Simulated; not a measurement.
# Which settings matter for the resistivity of B2Ru (Pmmn)

Wanted: the sensitivity of the electron–phonon results for B2Ru (Pmmn) to each numerical setting, wrong inputs included. The first relaxation steps of the session are not shown, so no cell shown is the starting entry, unless a step says so.

Method: DFT LDA, scalar-relativistic, plane waves, PAW; PAW set soft_1.

Experimental background.

For RuB2 (unannealed polycrystal), “Superconducting and normal state properties of the layered boride OsB2” (2006, arxiv:cond-mat/0612605) gives, by heat capacity, 1.75-5 K fit: Sommerfeld coefficient γ (electronic heat capacity coefficient) 1.72 ± 0.03 mJ/(mol K²).

### 1. The cell after earlier relaxation steps

The structure is orthorhombic, space group Pmmn (No. 59). Conventional cell: a = 2.836 Å, b = 4.591 Å, c = 3.999 Å, α = 90.00°, β = 90.00°, γ = 90.00°. Nearest to B lie 3 B at 1.80 to 1.86 Å and 4 Ru at 2.14 to 2.24 Å. Nearest to Ru lie 8 B at 2.14 to 2.24 Å. Farther neighbours are not listed.

### 2. Tight relaxation

Residual forces and stress shift phonon frequencies, so the cell is relaxed again, with tight thresholds and the mesh and smearing of this input. Earlier relaxation steps are not shown.

The input, input.yaml:

```yaml
crystal:
  lattice:
    - [2.836456031, 0.0, 0.0]
    - [0.0, 4.5912270061, 0.0]
    - [0.0, 0.0, 3.9988382638]
  atoms:
    - { symbol: B, position: [0.0, 0.8034909456, 0.3630311453] }
    - { symbol: B, position: [0.0, 0.1965090544, 0.3630311453] }
    - { symbol: B, position: [0.5, 0.3034909456, 0.6369688547] }
    - { symbol: B, position: [0.5, 0.6965090544, 0.6369688547] }
    - { symbol: Ru, position: [0.0, 0.0, 0.8491432721] }
    - { symbol: Ru, position: [0.5, 0.5, 0.1508567279] }
kpoints:
  mp_grid: { grid: [10, 6, 8] }
hamiltonian:
  xc: lda
  pseudopotentials: { kind: paw, paw: { folder: soft_1 }, xc_functional: pbe }
scf:
  occupations: { method: methfessel_paxton, width: 0.2 }
output:
  forces: true
  stress: true
  eigenvalues: true
relax:
  adjacent_minimum: "off"
  f_tol: 0.001
  max_steps: 60
  cell: { stress_tol: 0.01 }
```

Run with:

```console
dft run input.yaml --threads 8 --pin off --max-ram 20480MiB --backend cpu --events-out ev --progress --plain --runs-dir out
```

Numbers of over 12 decimals in the logs are rounded to 6 here.

The log of the run:

```text
[the first part of the log is left out]
  E_closure    = 0.000000  (closes the sum)
  Σ components = -12117.607289   (vs F -12117.607289, Δ=0.00e0)
--- Forces (eV/Å), atoms counted from 1 ---
  atom   1  B      0.00000000    -0.00009221     0.00000623
  atom   2  B      0.00000000     0.00009221     0.00000623
  atom   3  B      0.00000000    -0.00009221    -0.00000623
  atom   4  B      0.00000000     0.00009221    -0.00000623
  atom   5  Ru     0.00000000     0.00000000     0.00002153
  atom   6  Ru     0.00000000     0.00000000    -0.00002153
  max |Σ_I F_I| component: 0.00e0 eV/Å
--- Stress (GPa, compression-positive) ---
       -0.003253       0.000000       0.000000
        0.000000      -0.001602       0.000000
        0.000000       0.000000       0.001801
  P = ⅓ Tr σ = -0.0010 GPa (-0.010 kbar)
--- Band table (eV; the first three rows and the last of 120) ---
  k-point 0: bands = ["-55.4568", "-55.4202", "-25.8055", "-25.7609", "-25.6002", "-25.3350", "-25.2748", "-25.2016", "3.8738", "7.9548", "8.9938", "11.0311", "11.4517", "12.6368", "13.4628", "13.8974", "13.9300", "14.6634", "14.9057", "15.7876", "16.1956", "16.8199", "18.0340", "19.9318", "22.1496", "22.2531", "22.5665", "23.0472"]
  k-point 1: bands = ["-55.4566", "-55.4203", "-25.8053", "-25.7637", "-25.5991", "-25.3363", "-25.2743", "-25.2020", "4.0080", "8.0970", "8.8673", "10.8003", "11.4936", "12.9525", "13.4765", "13.6339", "13.9821", "14.4220", "14.7712", "15.9046", "16.2343", "16.6807", "18.3828", "19.6944", "22.1944", "22.2032", "22.2360", "22.7749"]
  k-point 2: bands = ["-55.4563", "-55.4205", "-25.8046", "-25.7710", "-25.5965", "-25.3393", "-25.2729", "-25.2030", "4.3790", "8.4117", "8.6118", "10.2718", "11.5547", "13.2621", "13.4428", "13.8195", "13.9956", "14.2277", "14.3298", "15.9445", "16.2084", "16.3061", "18.8384", "19.2790", "20.9248", "22.1995", "22.6794", "23.1397"]
  k-point 119: bands = ["-55.4065", "-55.4065", "-25.7544", "-25.7544", "-25.6301", "-25.6301", "-25.3893", "-25.3893", "8.4561", "8.4561", "9.1261", "9.1261", "11.0526", "11.0526", "13.7526", "13.7526", "14.5168", "14.5168", "14.7540", "14.7540", "15.4831", "15.4831", "19.0039", "19.0039", "19.1365", "19.1365", "24.1429", "24.1429"]
--- Relaxed structure (6 steps of the walk, 6 accepted, 2 SCFs on fresh bases) ---
  F+E_penalty+E_count = -12117.60728948 eV   max|allowed force component| = 9.221e-5 eV/Å   (the final SCF, on the basis selected at the relaxed cell)
  cell:  # Å, volume = 52.0744 Å³
    - [2.831748, 0.0, 0.0]
    - [0.0, 4.596853, 0.0]
    - [0.0, 0.0, 4.000451]
  atoms:
    - { symbol: B, position: [0, 0.804326, 0.362744] }
    - { symbol: B, position: [0, 0.195674, 0.362744] }
    - { symbol: B, position: [0.5, 0.304326, 0.637256] }
    - { symbol: B, position: [0.5, 0.695674, 0.637256] }
    - { symbol: Ru, position: [0, 0, 0.848602] }
    - { symbol: Ru, position: [0.5, 0.500000, 0.151398] }
```

The job ended after 8.1 s (8 threads of Arm Neoverse V2, shared host; peak memory 0.49 GiB).

Relaxation path:

| step | energy less that of the first step (eV) | largest force component (eV/Å) | pressure (GPa) | volume (Å³) |
| --- | --- | --- | --- | --- |
| 1 | 0.0000 | 0.0459 | -0.01 | 52.08 |
| 2 | -0.0004 | 0.0371 | -0.02 | 52.08 |
| 3 | -0.0006 | 0.0105 | 0.04 | 52.07 |
| 4 | -0.0006 | 0.0014 | 0.00 | 52.07 |
| 5 | -0.0006 | 0.0005 | 0.00 | 52.07 |
| 6 | -0.0006 | 0.0005 | 0.00 | 52.07 |
| 7 | -0.0006 | 0.0001 | 0.00 | 52.07 |
| 8 | -0.0006 | 0.0001 | 0.00 | 52.07 |

The log counts 2 steps on a newly chosen plane-wave basis, not all of them marked here; energy and pressure can jump at such steps.

| conventional cell, symmetrised | before | after | change |
| --- | --- | --- | --- |
| a (Å) | 2.836 | 2.832 | -0.2 % |
| b (Å) | 4.591 | 4.597 | +0.1 % |
| c (Å) | 3.999 | 4.000 | +0.0 % |
| volume (Å³/atom) | 8.68 | 8.68 | -0.0 % |

Final coordinates:

```xyz
6
Lattice="2.8317 0.0000 0.0000 0.0000 4.5969 0.0000 0.0000 0.0000 4.0005" Properties=species:S:1:pos:R:3 pbc="T T T"
B     0.0000    3.6974    1.4511
B     0.0000    0.8995    1.4511
B     1.4159    1.3989    2.5493
B     1.4159    3.1979    2.5493
Ru    0.0000    0.0000    3.3948
Ru    1.4159    2.2984    0.6057
```

This step gave:

```
pressure          : -0.001018 GPa
volume per atom   : 8.679 Å³/atom
metallic on mesh  : yes
gap on the k-mesh : 0 eV
```

The largest force is now 9.2e-5 eV/Å and the largest stress component 0.0033 GPa, small enough for phonons.

### 3. Electron–phonon run: k mesh 12×8×8

The k mesh carries the ground state and the response; it alone departs from the middle rung (q 2×2×2, k 8×6×6, scattering 12×8×8, Methfessel–Paxton 0.2 eV or Gaussian 0.15 eV for a magnet, default cutoff).

The input, input.yaml:

```yaml
crystal:
  lattice:
    - [2.8317483568, 0.0, 0.0]
    - [0.0, 4.596853433, 0.0]
    - [0.0, 0.0, 4.0004511246]
  atoms:
    - { symbol: B, position: [0.0, 0.8043257952, 0.3627437503] }
    - { symbol: B, position: [0.0, 0.1956742048, 0.3627437503] }
    - { symbol: B, position: [0.5, 0.3043257952, 0.6372562497] }
    - { symbol: B, position: [0.5, 0.6956742048, 0.6372562497] }
    - { symbol: Ru, position: [0.0, 0.0, 0.8486016703] }
    - { symbol: Ru, position: [0.5, 0.5, 0.1513983297] }
kpoints:
  mp_grid: { grid: [12, 8, 8] }
hamiltonian:
  xc: lda
  pseudopotentials: { kind: paw, paw: { folder: soft_1 }, xc_functional: pbe }
scf:
  occupations: { method: methfessel_paxton, width: 0.2 }
output:
  eigenvalues: true
phonons:
  method: dfpt
  qmesh: [2, 2, 2]
  temperatures: { t_max: 1000, t_step: 50 }
  qpath:
    path:
      - [[0.0, 0.0, 0.0], [0.5, 0.0, 0.0], [0.5, 0.5, 0.0], [0.0, 0.5, 0.0], [0.0, 0.0, 0.0], [0.0, 0.0, 0.5], [0.5, 0.0, 0.5], [0.5, 0.5, 0.5], [0.0, 0.5, 0.5], [0.0, 0.0, 0.5]]
      - [[0.5, 0.0, 0.0], [0.5, 0.0, 0.5]]
      - [[0.0, 0.5, 0.0], [0.0, 0.5, 0.5]]
      - [[0.5, 0.5, 0.0], [0.5, 0.5, 0.5]]
    npoints: 10
  electrical_resistivity:
    mesh: [12, 8, 8]
    temperatures: [20.0, 50.0, 80.0, 100.0, 150.0, 200.0, 273.0, 300.0, 400.0, 500.0, 600.0, 800.0]
  superconductivity: { mesh: [12, 8, 8], eliashberg_equations: false }
```

The log of the run:

```text
Warning: phonons: the dynamical matrix that this run interpolates holds no multipole term above the dipole-dipole one, and a site of this crystal is no centre of inversion, so its interpolated transverse optical and acoustic branches and sound speeds can stay off near Gamma, and the density of states and the thermodynamics with them. What a run solves at a wave vector of phonons.qpoints, Gamma apart, where the deck admits one, is free of this, and under fd what a larger phonons.supercell samples
[...]
Crystal: 6 atoms, lattice volume = 52.074 Å³
Basis set: ecut = 420 eV, 1003 PW (Γ), exchange–correlation on 40×64×54 points (8 copies of the dense FFT grid, shifted against one another)
Bands: 28, of which v1, the nominal top of the filled ones, is band 22 counted from 1 (21 counted from 0)
Symmetry: 8 space group operations
k-points: 175 of 768
[...]
SCF iter   1: F=—  HF=-12124.783336 eV  |F-HF|=—  |Δ(HF+E_count)|=         —  Δρ=2.06e-1  dr2=3.63e1  ethr=3.10e-3  ⟨swp⟩=5.1  Hψ=19752  notcnv=0
[...]
SCF iter  11: F=-12117.604395 eV  HF=-12117.604395 eV  |F-HF|=0.00e0  |Δ(HF+E_count)|=    0.00e0  S|Δr|=    0.00e0  Δρ=4.76e-8  dr2=1.06e-12  ethr=1.00e-12  ⟨swp⟩=8.4  Hψ=22358  notcnv=0
SCF 1 converged in 11 iterations: F = -12117.604395 eV  dr2 = 1.06e-12
[...]
iter 1 solved again at ethr=1.05e-7 eV; its pass at ethr=3.10e-3 eV (dr2=4.60e-5 eV) is discarded
SCF iter   1: F=—  HF=-12117.604396 eV  |F-HF|=—  |Δ(HF+E_count)|=         —  Δρ=5.04e-7  dr2=1.03e-10  ethr=1.05e-7  ⟨swp⟩=3.6  Hψ=33312  notcnv=0
eigensolver tolerance schedule: the retry pair's looser diagonalisation over-reported the residual by 447418.08 of it (diagonalisation noise at an unbounded share of the residual, at the tolerance the schedule requests for it); recorded, not acted on — ethr = c·dr2/N_el stays at c = 1.0e-1
[...]
SCF iter   2: F=—  HF=-12117.604395 eV  |F-HF|=—  |Δ(HF+E_count)|=   3.68e-7  S|Δr|=    0.00e0  Δρ=2.38e-7  dr2=2.31e-11  ethr=1.00e-12  ⟨swp⟩=3.9  Hψ=13754  notcnv=0
[...]
SCF iter   4: F=-12117.604395 eV  HF=-12117.604395 eV  |F-HF|=1.82e-12  |Δ(HF+E_count)|=  5.46e-12  S|Δr|=    0.00e0  Δρ=9.51e-8  dr2=3.82e-12  ethr=1.00e-12  ⟨swp⟩=2.0  Hψ=9313  notcnv=0
SCF 2 converged in 4 iterations: F = -12117.604395 eV  dr2 = 3.82e-12
phonons: the bands overlap, so this run is a metal and interpolates without the dipole-dipole term. If the crystal is really an insulator or semiconductor, its LO-TO splitting is missing
NSCF: frozen V_eff on 175 k-points
[...]
DFPT response loops at q = (0, 0, 0) (fractional): preconditioner auto → Kerker (q_TF=auto, 2.653 Å⁻¹) (partly filled bands, converged f_vac=0.000); β = 1.00, the filter's whole step (`scf.mixing.beta` (0.50) is not read by the response loops under this deck's `scf.mixing.preconditioner`; to damp them name `kerker` or `kerker_dos`, under which they read `scf.mixing.beta`, and type it under 1.00, their step now; both keys bind the ground state too); Broyden in place of MSR1
[...]
SCF iter   1: F=—  HF=-12124.783336 eV  |F-HF|=—  |Δ(HF+E_count)|=         —  Δρ=2.06e-1  dr2=3.63e1  ethr=3.10e-3  ⟨swp⟩=5.1  Hψ=19752  notcnv=0
[...]
SCF iter  11: F=-12117.604395 eV  HF=-12117.604395 eV  |F-HF|=0.00e0  |Δ(HF+E_count)|=    0.00e0  S|Δr|=    0.00e0  Δρ=4.65e-8  dr2=1.01e-12  ethr=1.00e-12  ⟨swp⟩=2.0  Hψ=9453  notcnv=0
SCF 3 converged in 11 iterations: F = -12117.604395 eV  dr2 = 1.01e-12
[...]
SCF converged after 11 iterations
Stability not checked: this state was not tested for a lower state beside it, because cold or Methfessel-Paxton smearing, or corrected tetrahedra, fill the levels in a way that the test cannot read (fill_not_monotonic; see scf.lower_state_search)
Free energy (F): -12117.604395 eV
[...]
Internal energy: -12117.604043 eV  (E = F + TS)
E sigma→0 (E₀):  -12117.604307 eV
Entropy (-TS):   -0.000352 eV (-0.059 meV/atom)
Fermi energy:    18.021967 eV
[...]
--- Band table (eV; the first three rows and the last of 175) ---
  k-point 0: bands = [... 18 lower, 14.9064, 15.7886, 16.1963, 16.8227, 18.0342, 19.9316, 22.1478, 22.2537, ... 2 higher]
  k-point 1: bands = [... 18 lower, 14.7720, 15.9055, 16.2351, 16.6835, 18.3829, 19.6938, 22.1932, 22.2045, ... 2 higher]
  k-point 2: bands = [... 18 lower, 14.3301, 15.9455, 16.2092, 16.3087, 18.8373, 19.2791, 20.9260, 22.2003, ... 2 higher]
  k-point 174: bands = [... 18 lower, 14.7538, 14.7538, 15.4834, 15.4834, 19.0058, 19.0058, 19.1376, 19.1376, ... 2 higher]
--- Phonons (Γ-DFPT): 6 representative perturbations + reference (Σ response iterations 23) ---
  ASR residual: 5.949e-6 → 0.000e0 eV/Å²; symmetrization residual: 1.807e-7 eV/Å²
  ASR residual per site (eV/Å²): 5.95e-6 5.95e-6 5.95e-6 5.95e-6 3.58e-6 3.58e-6
  Γ frequencies (cm⁻¹): 0.00 0.00 0.00 135.84 212.08 284.69 437.13 445.10 464.59 564.56 586.10 648.44 666.77 675.39 677.78 709.01 709.25 851.41
--- Phonons (arbitrary-q DFPT): 8 irreducible q on the 2×2×2 mesh ---
  q = [0.0000, 0.0000, 0.0000] (star 1, of the zone-centre solve; hermiticity 1.23e-8, symmetrization 5.79e-15): -0.00 0.00 0.00 135.84 212.08 284.69 437.13 445.10 464.59 564.56 586.10 648.44 666.77 675.39 677.78 709.01 709.25 851.41
  q = [0.0000, 0.0000, -0.5000] (star 1, 6 solved perturbations in 1239 linear systems a pass and spin channel, the states on 238 of 768 k-point pairs; hermiticity 1.44e-8, symmetrization 9.78e-15): 87.67 168.61 182.15 207.35 241.85 278.20 422.32 425.45 470.67 595.55 618.40 624.64 637.26 655.96 668.40 699.65 774.05 839.14
[...]
sum rule: each row above includes the acoustic sum rule's correction from the zone centre's row sums; it moved no ω² by more than (0.42 cm⁻¹)²
  mesh force constants: q→R imaginary residual 0.00e0; ASR residual 5.949e-6 → 0.000e0 eV/Å²; symmetrization residual 7.105e-15 eV/Å²
  interpolated dispersion: 124 rows × 18 modes
  density of states and harmonic sums: on the 22×14×16 q-mesh, interpolated from the force constants of a 2×2×2 supercell (no non-analytic term)
  largest difference from the sums on the solved wave vectors: F 5.11e-2 eV, S 8.34e-5 and C_V 3.23e-5 eV/K
  zero-point energy: 0.543378 eV/cell   skipped modes (ω ≤ 0): 3   left out of the sums: 3.38e-5 of the cell's modes: C_V's classical limit lies that fraction below 3 k_B per atom; for a crystal, a wire or a layer, F and S can be off by more, and a phonons.interpolated_qmesh denser along its periods is the remedy for the sampling
--- Electrical resistivity: potentials and phonons of a 2×2×2 supercell ---
  scattering by harmonic phonons alone, with no dipole-dipole term; scattering by other electrons, impurities, surfaces and spin disorder is left out, and so is spin–orbit coupling
  the resistivity is that of a variational response, whose dependence on the energy is improved iteratively
  at the Fermi level of each mesh (of a tensor a third of its trace):
           mesh   spin    states/(eV spin)  plasma energy (eV)         λ      λ_tr    ħω_log (meV)
         12×8×8                     0.7439              3.7296    0.3947    0.4398          32.541
          6×4×4                     0.5264              3.2554    0.3356    0.3510          32.539
  resistivity on the deck's mesh, µΩ·cm:
     T (K)       trace/3  mesh converged            xx            yy            zz    lowest order   relaxation time
     20.00     2.7631e-3               -     3.0174e-3     2.8627e-3     2.4093e-3       9.7387e-3         4.5944e-3
     50.00     3.8224e-1              no     4.2999e-1     3.6800e-1     3.4874e-1       7.0859e-1         4.1850e-1
     80.00      2.1489e0              no      2.2404e0      2.1928e0      2.0136e0        2.9688e0          2.1230e0
    100.00      3.9674e0              no      4.0051e0      4.1199e0      3.7772e0        4.9398e0          3.7918e0
    150.00      9.2747e0              no      8.9694e0      9.6764e0      9.1783e0        1.0391e1          8.6163e0
    200.00      1.4833e1              no      1.3987e1      1.5371e1      1.5142e1        1.6168e1          1.3738e1
    273.00      2.3047e1              no      2.1133e1      2.3688e1      2.4318e1        2.4875e1          2.1407e1
    300.00      2.6075e1              no      2.3709e1      2.6747e1      2.7769e1        2.8124e1          2.4251e1
    400.00      3.7114e1              no      3.2920e1      3.7909e1      4.0512e1        4.0131e1          3.4656e1
    500.00      4.7817e1              no      4.1632e1      4.8783e1      5.3037e1        5.2057e1          4.4776e1
    600.00      5.8227e1              no      4.9913e1      5.9414e1      6.5353e1        6.3970e1          5.4637e1
    800.00      7.8382e1              no      6.5450e1      8.0158e1      8.9539e1        8.8038e1          7.3797e1
  mean free path at 20 K (of a tensor a third of its trace): 99010 nm by what each carries, 65639 by the Fermi surface alone
  Hall coefficient in a weak field at 20 K (a third of the trace): 5.498e-11 m³/C (how far it moves between the two finest meshes is not known); by each state's relaxation time: 4.182e-10 m³/C; by a constant relaxation time: 3.263e-10 m³/C
[...]
the resistivity times a path that all electrons share, by the Fermi surface of the deck's mesh alone (a third of the trace): 1.807e-15 Ω·m²
  not converged in the mesh (λ; λ_tr; the resistivity at 20 K, whose move is not known; the resistivity at 50 K by 122.66 %; the resistivity at 80 K by 113.10 %; the resistivity at 100 K by 107.68 %; the resistivity at 150 K by 102.36 %; the resistivity at 200 K by 100.82 %; the resistivity at 273 K by 100.49 %; the resistivity at 300 K by 100.31 %; the resistivity at 400 K by 99.62 %; the resistivity at 500 K by 98. [...]
  vibrations of 8 cells: unjudged by the run; compare a larger repeat
  the changes of the potential over all sites missed a rigid shift's by 0.00 % (the site terms' by 0.01 %)
  between the force constants' wavevectors the phonons are obtained by Fourier interpolation alone: along a vector of fewer than three repeats the shortest translation of the supercell is 5.663 Å, and under 7.500 Å the phonon self-energy is left out by default: enlarge phonons.supercell (under dfpt, phonons.qmesh)
--- Superconductivity: potentials and phonons of a 2×2×2 supercell ---
  pairing by harmonic phonons, in the closed forms alone; spin fluctuations are left out, and so is spin–orbit coupling
           mesh         λ    ħω_log (meV)  μ* declared at (meV)
         12×8×8    0.3947          32.541               45.520
          6×4×4    0.3356          32.539               47.206
  λ by the species' shares of the modes' patterns: B 0.1056, Ru 0.2891
  transition temperature on the deck's mesh (K), isotropic and anisotropic, restricted to the Fermi surface (FSR) and over the full bandwidth (FBW), and the last with the density of states resolved in a narrower window:
        μ*   McMillan   Allen–Dynes      iso. FSR      iso. FBW    aniso. FSR    aniso. FBW  narrow window
      0.08      2.308         2.350             -             -             -             -              -
      0.10      1.467         1.492             -             -             -             -              -
      0.12      0.851         0.864             -             -             -             -              -
      0.13      0.620         0.629             -             -             -             -              -
      0.14      0.436         0.442             -             -             -             -              -
      0.16      0.189         0.191             -             -             -             -              -
      0.20      0.015         0.015             -             -             -             -              -
  not judged without the Eliashberg equations: between neighbouring meshes, the two finest first, λ moves by 14.97 %
  vibrations of 8 cells: unjudged by the run; compare a larger repeat
[...]
```

It took 4.4 min on 8 threads; peak memory 1.3 GiB; 33 min of CPU time.

The column dr2 measures how far the density is from self-consistency, as an energy; F and HF (Harris–Foulkes) agree once it is small.

This step gave:

| Quantity | Value |
| --- | --- |
| zero point energy | 0.5434 eV/cell |
| share of imaginary modes in the plain interpolation between solved wavevectors | 0 |
| highest frequency, solved or plainly interpolated | 851.4 cm⁻¹ |
| Debye temperature (second moment) | 989 K |
| resistivity at 300 K | 26.08 μΩ cm, mean of the axes |
| coupling constant λ | 0.3947 |
| density of states at the Fermi level | 0.7439 states/eV a spin and cell |
| log mean phonon energy ħω_log | 32.54 meV |
| transport coupling constant λ_tr | 0.394, 0.4716, 0.4537 (xx, yy, zz) |
| Drude plasma energy | 3.582, 3.906, 3.694 eV (xx, yy, zz) |
| resistivity times mean free path | 21.55, 15.27, 17.39 × 10⁻¹⁶ Ω m² (xx, yy, zz) |
| second-moment phonon energy ħω₂ | 45.52 meV |

(Part 1 of 9 ends here.)

[Logs are printed without paths, hosts, clocks, repeated set-up lines and the standing remarks that a program may print on its own settings, such as how far it seeks lower states.]

[Hosts, paths, dates, database ids (printed as entryN), source tags and the programs' standing remarks are cut or masked in the printed files.]
